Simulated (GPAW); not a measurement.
# SiO2: what the settings do to the optical spectrum

How far do the settings move the optical read-outs of SiO2?

Method: DFT, PBE, plane-wave PAW (GPAW data sets), scalar-relativistic, RPA, optical limit, in GPAW 26.7.0.

### 1. Set-up

The structure is trigonal, space group P3_221 (No. 154). The conventional cell has a = 4.916 Å, b = 4.916 Å, c = 5.408 Å, α = 90.00°, β = 90.00°, γ = 120.00°. Si has 4 O at 1.61 Å nearest. O has 2 Si at 1.61 Å nearest. Farther neighbours and most contacts between anions are not listed.

### 2. Ground state

First the ground state: is it a metal or has it a gap?

This step: DFT, PBE, plane-wave PAW (GPAW data sets), scalar-relativistic, ground state (GPAW 26.7.0).

Input file gs.py:

```python
from ase import Atoms
from ase.dft.bandgap import bandgap
from gpaw import GPAW, PW, FermiDirac

atoms = Atoms(['Si', 'Si', 'Si', 'O', 'O', 'O', 'O', 'O', 'O'],
              cell=[[4.916360000000, 0.000000000000, 0.000000000000],
                    [-2.458180000000, 4.257692654100, 0.000000000000],
                    [0.000000000000, 0.000000000000, 5.408400000000]],
              scaled_positions=[[0.530270000000, 0.530270000000, 0.000000000000],
                                [0.000000000000, 0.469730000000, 0.333333333300],
                                [0.469730000000, 0.000000000000, 0.666666666700],
                                [0.586460000000, 0.854040000000, 0.881086666700],
                                [0.145960000000, 0.732420000000, 0.547753333300],
                                [0.267580000000, 0.413540000000, 0.214420000000],
                                [0.854040000000, 0.586460000000, 0.118913333300],
                                [0.732420000000, 0.145960000000, 0.452246666700],
                                [0.413540000000, 0.267580000000, 0.785580000000]],
              pbc=[True, True, True])
atoms.calc = GPAW(mode=PW(550), xc='PBE', kpts={'size': (6, 6, 5), 'gamma': True},
                  occupations=FermiDirac(0.05), maxiter=150, txt='gs.txt')
print('energy (eV)', atoms.get_potential_energy())
print('Fermi level (eV)', atoms.calc.get_fermi_level())
print('valence electrons', atoms.calc.get_number_of_electrons())
print('gap (eV)', bandgap(atoms.calc, output=None)[0])
print('direct gap (eV)', bandgap(atoms.calc, direct=True, output=None)[0])
atoms.calc.write('gs.gpw')
```

Run with:

```bash
> OMP_NUM_THREADS=1 python gs.py
```

Numbers of over 12 decimals in the logs are rounded to 6 here.

The program printed:

```text
__  _  _
 | _ |_)|_||  |
 |__||  | ||/\| - 26.7.0

Versions:
  Python: 3.12.14
  ASE:    3.29.0
  Numpy:  2.5.5
  Scipy:  1.18.1
  Libxc:  7.0.0

Input parameters:
  mode=PW(ecut=550.0),
  kpts=MonkhorstPack(size=(6, 6, 5), gamma=True),
  maxiter=150,
  occupations=Occupations(name='fermi-dirac', width=0.05, fixmagmom=False),
  xc=XC(name='PBE')

Diagonalizing LCAO Hamiltonian
Converting LCAO to pw mode

[...]
|         31 |        13.655 |     0.000 |
|         32 |        14.518 |     0.000 |

Gap: 6.010 eV
Transition (v -> c):
  (s=0, k=36, n=23, [0.33, 0.33, 0.00]) -> (s=0, k=0, n=24, [0.00, 0.00, 0.00])
Direct/indirect transitions are different
Direct gap: 6.330 eV
Transition at: (s=0, k=0, n=23, [0.00, 0.00, 0.00])

--- standard output ---
energy (eV) -70.355975
Fermi level (eV) 2.681039
valence electrons 48.0
gap (eV) 6.010498
direct gap (eV) 6.329880
[key lines of the parts left out:]
Converged in 9 steps
Free energy:     -70.355975
dipole moment: (-5.237186, -9.071072, -11.522469)  # |e|*Ang
```

Run time: 1.9 min. Hardware: 1 thread of Arm Neoverse V1, shared host; peak memory 0.31 GiB.

This step gave:

| Property | Result |
| --- | --- |
| energy | -70.3560 eV |
| Fermi energy | 2.681 eV |
| gap on the k-mesh | 6.010 eV |
| direct gap on the mesh | 6.330 eV |
| electrons | 48 |

There is a gap, 6.01 eV on this mesh (points off the mesh can give less), so no carriers' term is needed.

### 3. Bands for the response

The response needs many more empty bands than the density does.

This step: DFT, PBE, plane-wave PAW (GPAW data sets), scalar-relativistic, bands at fixed density (GPAW 26.7.0).

Input file nscf.py:

```python
from ase.dft.bandgap import bandgap
from gpaw import GPAW, FermiDirac

calc = GPAW('gs.gpw').fixed_density(kpts={'size': (6, 6, 5), 'gamma': True}, nbands=72, convergence={'bands': 66},
                                    occupations=FermiDirac(0.001), txt='nscf.txt')
print('gap (eV)', bandgap(calc, output=None)[0])
print('direct gap (eV)', bandgap(calc, direct=True, output=None)[0])
print('top band over the Fermi level (eV)', min(calc.get_eigenvalues(kpt=k)[65] for k in range(len(calc.get_ibz_k_points()))) - calc.get_fermi_level())
calc.write('full.gpw', mode='all')
```

Run with:

```bash
> OMP_NUM_THREADS=1 python nscf.py
```

The program printed:

```text
Diagonalizing LCAO Hamiltonian
Converting LCAO to pw mode
convergence criteria:
- Maximum integral of absolute [eigenst]ate change: 4e-08 eV^2 / valence electron
maximum number of iterations: 150

SCF iterations
|iter     |      energy | eigst |  dens |
|iter:   1||             | +3.30 |       |
|iter:   2||             | +2.13 |       |
|iter:   3||             | +1.08 |       |
[...]
|iter:  19||             | -6.94 |       |
|iter:  20||             | -7.33 |       |
|iter:  21||             | -7.61c|       |
SCF steps: 21
  __  _  _
 | _ |_)|_||  |
 |__||  | ||/\| - 26.7.0

Versions:
  Python: 3.12.14
  ASE:    3.29.0
  Numpy:  2.5.5
  Scipy:  1.18.1
  Libxc:  7.0.0

Input parameters:
  mode=PW(ecut=550.0),
  convergence={'bands': 66},
  gpts=array([27, 27, 30]),
  kpts=MonkhorstPack(size=(6, 6, 5), gamma=True),
  maxiter=150,
  nbands=72,
  occupations=Occupations(name='fermi-dirac', width=0.001, fixmagmom=False),
  parallel={},
  xc=XC(name='PBE')

--- standard output ---
gap (eV) 6.010498
direct gap (eV) 6.329880
top band over the Fermi level (eV) 26.302198
```

Run time: 8.7 min. Hardware: 1 thread; peak memory 0.46 GiB.

### 4. Dielectric function, RPA

Transitions between filled and empty bands, summed over the zone, give the optical response, so mesh, band count and broadening shape it.

The induced potential is part of this response.

This step: DFT, PBE, plane-wave PAW (GPAW data sets), scalar-relativistic, RPA, optical limit (GPAW 26.7.0).

Input file df.py:

```python
from gpaw.response.df import DielectricFunction

df = DielectricFunction('full.gpw', frequencies={'type': 'nonlinear', 'domega0': 0.03, 'omega2': 8},
                        ecut=50,
                        eta=0.12,
                        nbands=66,
                        txt='df.txt')
for direction in ['x', 'z']:
    df.get_dielectric_function(xc='RPA', direction=direction, filename=f'df_{direction}.csv')
```

Run with:

```bash
> OMP_NUM_THREADS=1 python df.py
```

The program printed:

```text
Using integrator: PointIntegrator
NonLinearFrequencyDescriptor(from 0.000 to 48.709 eV, 462 points)
Nonperiodic BCs:  [False False False]
Using integrator: PointIntegrator
NonLinearFrequencyDescriptor(from 0.000 to 48.709 eV, 462 points)
Nonperiodic BCs:  [False False False]

Calculating chi0 body with:
    Ground state adapter containing:
    Number of spins: 1
    Number of kpoints: 180
    Number of irreducible kpoints: 55
    Number of completely occupied states: 24
    Number of partially occupied states: 24

    Linear response parametrization:
    q_c: [0.0, 0.0, 0.0]
[...]
Calculating chi0 optical extensions with:
    Ground state adapter containing:
    Number of spins: 1
    Number of kpoints: 180
    Number of irreducible kpoints: 55
    Number of completely occupied states: 24
    Number of partially occupied states: 24

    Linear response parametrization:
    Number of frequency points: 462
    Planewave cutoff: 50.0
    Number of bands: 66
    Number of planewaves: 85
    Broadening (eta): 0.12
Integrating chi0 head and wings.

Symmetries of q_c:
    Direct symmetries (Uq -> q): 2
    Indirect symmetries (TUq -> q): 2
In total 4 allowed symmetries.

55 groups of equivalent kpoints. 69.444444% reduction.

Integral kind: spectral function wings
```

Wall time 60 s (1 thread); peak memory 0.39 GiB.

Numbers from this step:

| Property | Result |
| --- | --- |
| electronic dielectric constant ε∞, mean over x, y and z (by symmetry where fewer were run) | 2.321 |

Sum at mesh points, not converged in k; values under the direct gap are tails of Lorentzian lines. The Im ε by photon energy; read off at these points:

| photon energy (eV) | E ∥ x | E ∥ z |
| --- | --- | --- |
| 0.00 | 0 | 0 |
| 0.50 | 9.7e-4 | 0.00102 |
| 1.00 | 0.00197 | 0.00206 |
| 1.50 | 0.00302 | 0.00316 |
| 2.00 | 0.00416 | 0.00434 |
| 2.50 | 0.00541 | 0.00566 |
| 3.00 | 0.00683 | 0.00715 |
| 3.50 | 0.00849 | 0.00890 |
| 4.00 | 0.0105 | 0.0110 |
| 4.50 | 0.0130 | 0.0136 |
| 5.00 | 0.0162 | 0.0170 |
| 5.50 | 0.0206 | 0.0217 |
| 6.00 | 0.0273 | 0.0287 |
| 6.50 | 0.0409 | 0.0408 |
| 7.00 | 0.0719 | 0.0698 |
| 7.50 | 0.249 | 0.241 |
| 8.00 | 0.605 | 0.764 |
| 8.50 | 0.689 | 0.713 |
| 9.00 | 1.29 | 1.63 |
| 9.50 | 1.95 | 2.57 |
| 9.68 | 2.23 | 3.10 |
| 10.00 | 2.72 | 2.81 |
| 10.50 | 2.95 | 2.32 |
| 11.00 | 2.37 | 2.27 |
| 11.50 | 1.95 | 1.77 |
| 12.00 | 1.81 | 2.06 |
| 12.50 | 1.90 | 1.77 |
| 13.00 | 1.89 | 2.07 |
| 13.50 | 1.87 | 1.80 |

The Im ε (E ∥ x) has its highest peak at 10.4 eV. 

### 5. Scissors of 0.25 eV

A scissors shift moves all empty bands up rigidly, as a cheap stand-in for the quasiparticle correction.

df.py, as its differences from that of step 4:

```diff
@@ -6,2 +6,3 @@
                         nbands=66,
+                        eshift=0.25,
                         txt='df.txt')
```

Run with:

```bash
> OMP_NUM_THREADS=1 python df.py
```

The program printed:

```text
Using integrator: PointIntegrator
NonLinearFrequencyDescriptor(from 0.000 to 48.709 eV, 462 points)
Nonperiodic BCs:  [False False False]
Using integrator: PointIntegrator
NonLinearFrequencyDescriptor(from 0.000 to 48.709 eV, 462 points)
Nonperiodic BCs:  [False False False]

Calculating chi0 body with:
    Ground state adapter containing:
    Number of spins: 1
    Number of kpoints: 180
    Number of irreducible kpoints: 55
    Number of completely occupied states: 24
    Number of partially occupied states: 24

    Linear response parametrization:
    q_c: [0.0, 0.0, 0.0]
[...]
Calculating chi0 optical extensions with:
    Ground state adapter containing:
    Number of spins: 1
    Number of kpoints: 180
    Number of irreducible kpoints: 55
    Number of completely occupied states: 24
    Number of partially occupied states: 24

    Linear response parametrization:
    Number of frequency points: 462
    Planewave cutoff: 50.0
    Number of bands: 66
    Number of planewaves: 85
    Broadening (eta): 0.12
Integrating chi0 head and wings.

Symmetries of q_c:
    Direct symmetries (Uq -> q): 2
    Indirect symmetries (TUq -> q): 2
In total 4 allowed symmetries.

55 groups of equivalent kpoints. 69.444444% reduction.

Integral kind: spectral function wings
```

Run time: 60 s. Hardware: 1 thread; peak memory 0.39 GiB.

Numbers from this step:

* electronic dielectric constant ε∞, mean over x, y and z (by symmetry where fewer were run): 2.298

The runs together, line E ∥ x. The Im ε, E ∥ x by photon energy; read off at these points:

| photon energy (eV) | base run | scissors of 0.25 eV |
| --- | --- | --- |
| 0.00 | 0 | 0 |
| 0.50 | 9.7e-4 | 9.1e-4 |
| 1.00 | 0.00197 | 0.00185 |
| 1.50 | 0.00302 | 0.00283 |
| 2.00 | 0.00416 | 0.00388 |
| 2.50 | 0.00541 | 0.00503 |
| 3.00 | 0.00683 | 0.00634 |
| 3.50 | 0.00849 | 0.00785 |
| 4.00 | 0.0105 | 0.00964 |
| 4.50 | 0.0130 | 0.0118 |
| 5.00 | 0.0162 | 0.0146 |
| 5.50 | 0.0206 | 0.0184 |
| 6.00 | 0.0273 | 0.0237 |
| 6.50 | 0.0409 | 0.0330 |
| 7.00 | 0.0719 | 0.0550 |
| 7.50 | 0.249 | 0.109 |
| 8.00 | 0.605 | 0.326 |
| 8.50 | 0.689 | 0.870 |
| 9.00 | 1.29 | 0.925 |
| 9.50 | 1.95 | 1.69 |
| 10.00 | 2.72 | 2.26 |
| 10.50 | 2.95 | 2.85 |
| 10.66 | 2.73 | 3.04 |
| 11.00 | 2.37 | 2.63 |
| 11.50 | 1.95 | 2.10 |
| 12.00 | 1.81 | 1.81 |
| 12.50 | 1.90 | 1.89 |
| 13.00 | 1.89 | 1.95 |
| 13.50 | 1.87 | 1.85 |

ε∞ goes from 2.32 to 2.30, at about the same cost with the bands' step included (this step alone took 60 s, against 60 s).

The Im ε, E ∥ x (base run) has its highest peak at 10.4 eV. 

### 6. Scissors of 0.5 eV

The gap is opened by hand; the transitions move up and the static response falls.

df.py, as its differences from that of step 5:

```diff
@@ -6,3 +6,3 @@
                         nbands=66,
-                        eshift=0.25,
+                        eshift=0.5,
                         txt='df.txt')
```

Run with:

```bash
> OMP_NUM_THREADS=1 python df.py
```

The program printed:

```text
Using integrator: PointIntegrator
NonLinearFrequencyDescriptor(from 0.000 to 48.709 eV, 462 points)
Nonperiodic BCs:  [False False False]
Using integrator: PointIntegrator
NonLinearFrequencyDescriptor(from 0.000 to 48.709 eV, 462 points)
Nonperiodic BCs:  [False False False]

Calculating chi0 body with:
    Ground state adapter containing:
    Number of spins: 1
    Number of kpoints: 180
    Number of irreducible kpoints: 55
    Number of completely occupied states: 24
    Number of partially occupied states: 24

    Linear response parametrization:
    q_c: [0.0, 0.0, 0.0]
[...]
Calculating chi0 optical extensions with:
    Ground state adapter containing:
    Number of spins: 1
    Number of kpoints: 180
    Number of irreducible kpoints: 55
    Number of completely occupied states: 24
    Number of partially occupied states: 24

    Linear response parametrization:
    Number of frequency points: 462
    Planewave cutoff: 50.0
    Number of bands: 66
    Number of planewaves: 85
    Broadening (eta): 0.12
Integrating chi0 head and wings.

Symmetries of q_c:
    Direct symmetries (Uq -> q): 2
    Indirect symmetries (TUq -> q): 2
In total 4 allowed symmetries.

55 groups of equivalent kpoints. 69.444444% reduction.

Integral kind: spectral function wings
```

Elapsed: 61 s, on 1 thread; peak memory 0.39 GiB.

Read-outs, printed or worked out from the files:

| Quantity | Value |
| --- | --- |
| electronic dielectric constant ε∞, mean over x, y and z (by symmetry where fewer were run) | 2.275 |

The runs together, line E ∥ x. The Im ε, E ∥ x by photon energy; read off at these points:

| photon energy (eV) | base run | scissors of 0.5 eV |
| --- | --- | --- |
| 0.00 | 0 | 0 |
| 0.50 | 9.7e-4 | 8.6e-4 |
| 1.00 | 0.00197 | 0.00173 |
| 1.50 | 0.00302 | 0.00265 |
| 2.00 | 0.00416 | 0.00363 |
| 2.50 | 0.00541 | 0.00470 |
| 3.00 | 0.00683 | 0.00590 |
| 3.50 | 0.00849 | 0.00728 |
| 4.00 | 0.0105 | 0.00890 |
| 4.50 | 0.0130 | 0.0109 |
| 5.00 | 0.0162 | 0.0133 |
| 5.50 | 0.0206 | 0.0165 |
| 6.00 | 0.0273 | 0.0209 |
| 6.50 | 0.0409 | 0.0276 |
| 7.00 | 0.0719 | 0.0412 |
| 7.50 | 0.249 | 0.0722 |
| 8.00 | 0.605 | 0.244 |
| 8.50 | 0.689 | 0.601 |
| 9.00 | 1.29 | 0.692 |
| 9.50 | 1.95 | 1.28 |
| 10.00 | 2.72 | 1.96 |
| 10.50 | 2.95 | 2.73 |
| 10.88 | 2.50 | 3.02 |
| 11.00 | 2.37 | 2.95 |
| 11.50 | 1.95 | 2.37 |
| 12.00 | 1.81 | 1.96 |
| 12.50 | 1.90 | 1.81 |
| 13.00 | 1.89 | 1.90 |
| 13.50 | 1.87 | 1.89 |

ε∞ goes from 2.32 to 2.27, at about the same cost with the bands' step included (this step alone took 61 s, against 60 s).

The Im ε, E ∥ x (base run) has its highest peak at 10.4 eV. 

### 7. Scissors of 0.75 eV

df.py, as its differences from that of step 6:

```diff
@@ -6,3 +6,3 @@
                         nbands=66,
-                        eshift=0.5,
+                        eshift=0.75,
                         txt='df.txt')
```

Run with:

```bash
> OMP_NUM_THREADS=1 python df.py
```

The program printed:

```text
Using integrator: PointIntegrator
NonLinearFrequencyDescriptor(from 0.000 to 48.709 eV, 462 points)
Nonperiodic BCs:  [False False False]
Using integrator: PointIntegrator
NonLinearFrequencyDescriptor(from 0.000 to 48.709 eV, 462 points)
Nonperiodic BCs:  [False False False]

Calculating chi0 body with:
    Ground state adapter containing:
    Number of spins: 1
    Number of kpoints: 180
    Number of irreducible kpoints: 55
    Number of completely occupied states: 24
    Number of partially occupied states: 24

    Linear response parametrization:
    q_c: [0.0, 0.0, 0.0]
[...]
Calculating chi0 optical extensions with:
    Ground state adapter containing:
    Number of spins: 1
    Number of kpoints: 180
    Number of irreducible kpoints: 55
    Number of completely occupied states: 24
    Number of partially occupied states: 24

    Linear response parametrization:
    Number of frequency points: 462
    Planewave cutoff: 50.0
    Number of bands: 66
    Number of planewaves: 85
    Broadening (eta): 0.12
Integrating chi0 head and wings.

Symmetries of q_c:
    Direct symmetries (Uq -> q): 2
    Indirect symmetries (TUq -> q): 2
In total 4 allowed symmetries.

55 groups of equivalent kpoints. 69.444444% reduction.

Integral kind: spectral function wings
```

It took 59 s on 1 thread; peak memory 0.39 GiB.

Read-outs, printed or worked out from the files:

```
electronic dielectric constant ε∞, mean over x, y and z (by symmetry where fewer were run) : 2.253
```

The runs together, line E ∥ x. Im ε, E ∥ x against photon energy; read off at these points:

| photon energy (eV) | base run | scissors of 0.75 eV |
| --- | --- | --- |
| 0.00 | 0 | 0 |
| 0.50 | 9.7e-4 | 8.0e-4 |
| 1.00 | 0.00197 | 0.00163 |
| 1.50 | 0.00302 | 0.00248 |
| 2.00 | 0.00416 | 0.00340 |
| 2.50 | 0.00541 | 0.00439 |
| 3.00 | 0.00683 | 0.00550 |
| 3.50 | 0.00849 | 0.00676 |
| 4.00 | 0.0105 | 0.00824 |
| 4.50 | 0.0130 | 0.01000 |
| 5.00 | 0.0162 | 0.0122 |
| 5.50 | 0.0206 | 0.0149 |
| 6.00 | 0.0273 | 0.0187 |
| 6.50 | 0.0409 | 0.0240 |
| 7.00 | 0.0719 | 0.0332 |
| 7.50 | 0.249 | 0.0552 |
| 8.00 | 0.605 | 0.110 |
| 8.50 | 0.689 | 0.325 |
| 9.00 | 1.29 | 0.871 |
| 9.50 | 1.95 | 0.925 |
| 10.00 | 2.72 | 1.69 |
| 10.50 | 2.95 | 2.26 |
| 11.00 | 2.37 | 2.85 |
| 11.18 | 2.12 | 3.04 |
| 11.50 | 1.95 | 2.63 |
| 12.00 | 1.81 | 2.10 |
| 12.50 | 1.90 | 1.81 |
| 13.00 | 1.89 | 1.89 |
| 13.50 | 1.87 | 1.95 |

ε∞ goes from 2.32 to 2.25, at about the same cost with the bands' step included (this step alone took 59 s, against 60 s).

The Im ε, E ∥ x (base run) has its highest peak at 10.4 eV. 

(Part 1 of 2 ends here.)

[Machine, clock and banner lines and Python warnings are left out of the logs.]

[Logs are printed without paths, hosts, clocks, repeated set-up lines and the standing remarks that a program may print on its own settings, such as how far it seeks lower states.]

[Hosts, paths, dates, database ids (printed as entryN), source tags and the programs' standing remarks are cut or masked in the printed files.]
